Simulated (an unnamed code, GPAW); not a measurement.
# From spin parameters to the magnetic ion

A 3d ion replaces Al in Al2O3, and the cell's charge is -1. A calculation (PBE+U, spin-orbit coupling in second variation, the unnamed code) gives:

| Property | Result |
| --- | --- |
| S | 1 |
| g | 2.1270, 2.1287, 2.1323 |
| moment in its sphere | 1.62 μB |

Q: Name the magnetic ion and its oxidation state.

The centre is Ni²⁺ on a Al site. The spin sits on Ni, with 6 O at 1.96 to 2.09 Å round it. The site and the cell's charge make the ion 2+. High-spin ions of that charge with S = 1 are d8 and d2, Ni and Ti; the sign of the g shift picks Ni²⁺ d⁸. Low-spin ions are left aside. The shift is positive: in a shell more than half full the orbital moment adds to the spin.

Measured cost of this study's runs, whether or not they are used above (charge -1), on shared hosts:

| program | run | level | formula | atoms | k-mesh | cutoff | hardware | runs | wall time |
| --- | --- | --- | --- | --- | --- | --- | --- | --- | --- |
| unnamed code | relaxation of atoms and fields at the nuclei | PBE+U, spin-polarised | Al7NiO12 | 20 | 2×2×2 | 420 eV | 8 threads of Arm Neoverse V2 | 1 | 11 s |
| unnamed code | SCF, magnetic anisotropy and fields at the nuclei | PBE+U, spin-polarised | Al7NiO12 | 20 | 3×3×2 | 420 eV | 8 threads of Arm Neoverse V2 | 4 | 46 to 48 s each |
| unnamed code | relaxation of atoms and fields at the nuclei | PBE+U, spin-polarised | Al3NiO6 | 10 | 3×3×3 | 420 eV | 8 threads of Arm Neoverse V2 | 1 | 5.9 s |
| unnamed code | SCF, magnetic anisotropy and fields at the nuclei | PBE+U, spin-polarised | Al3NiO6 | 10 | 4×4×4 | 420 eV | 8 threads of Arm Neoverse V2 | 1 | 22 s |
| unnamed code | SCF, magnetic anisotropy and fields at the nuclei | PBE, spin-polarised | Al7NiO12 | 20 | 3×3×2 | 420 eV | 8 threads of Arm Neoverse V2 | 1 | 45 s |
| unnamed code | SCF, magnetic anisotropy and fields at the nuclei | LDA, spin-polarised | Al7NiO12 | 20 | 3×3×2 | 420 eV | 8 threads of Arm Neoverse V2 | 1 | 25 s |
| unnamed code | SCF, magnetic anisotropy and fields at the nuclei | r2SCAN, spin-polarised | Al7NiO12 | 20 | 3×3×2 | 500 eV | 8 threads of Arm Neoverse V2 | 1 | 43 s |
| unnamed code | SCF, magnetic anisotropy and fields at the nuclei (altered settings) | PBE+U, spin-polarised | Al7NiO12 | 20 | 3×3×2 | 420 eV | 8 threads of Arm Neoverse V2 | 2 | 44 to 49 s each |
| unnamed code | SCF, magnetic anisotropy and fields at the nuclei | PBE+U, spin-polarised | Al7NiO12 | 20 | 3×3×2 | 750 eV | 8 threads of Arm Neoverse V2 | 1 | 68 s |
| unnamed code | SCF, magnetic anisotropy and fields at the nuclei | PBE+U, spin-polarised | Al7NiO12 | 20 | 3×3×2 | 350 eV | 8 threads of Arm Neoverse V2 | 1 | 43 s |
| unnamed code | SCF, magnetic anisotropy and fields at the nuclei | PBEsol+U, spin-polarised | Al7NiO12 | 20 | 3×3×2 | 420 eV | 8 threads of Arm Neoverse V2 | 1 | 46 s |
| unnamed code | SCF, magnetic anisotropy and fields at the nuclei | PBE+U, spin-polarised | Al7NiO12 | 20 | 3×3×2 | 2400 eV | 8 threads of Arm Neoverse V2 | 1 | 3.8 min |
| unnamed code | SCF and fields at the nuclei | HSE06, spin-polarised | Al7NiO12 | 20 | 2×2×2 | 420 eV | 8 threads of Arm Neoverse V2 | 1 | 50 s |

[Hosts, paths, dates, database ids (printed as entryN), source tags and the programs' standing remarks are cut or masked in the printed files.]
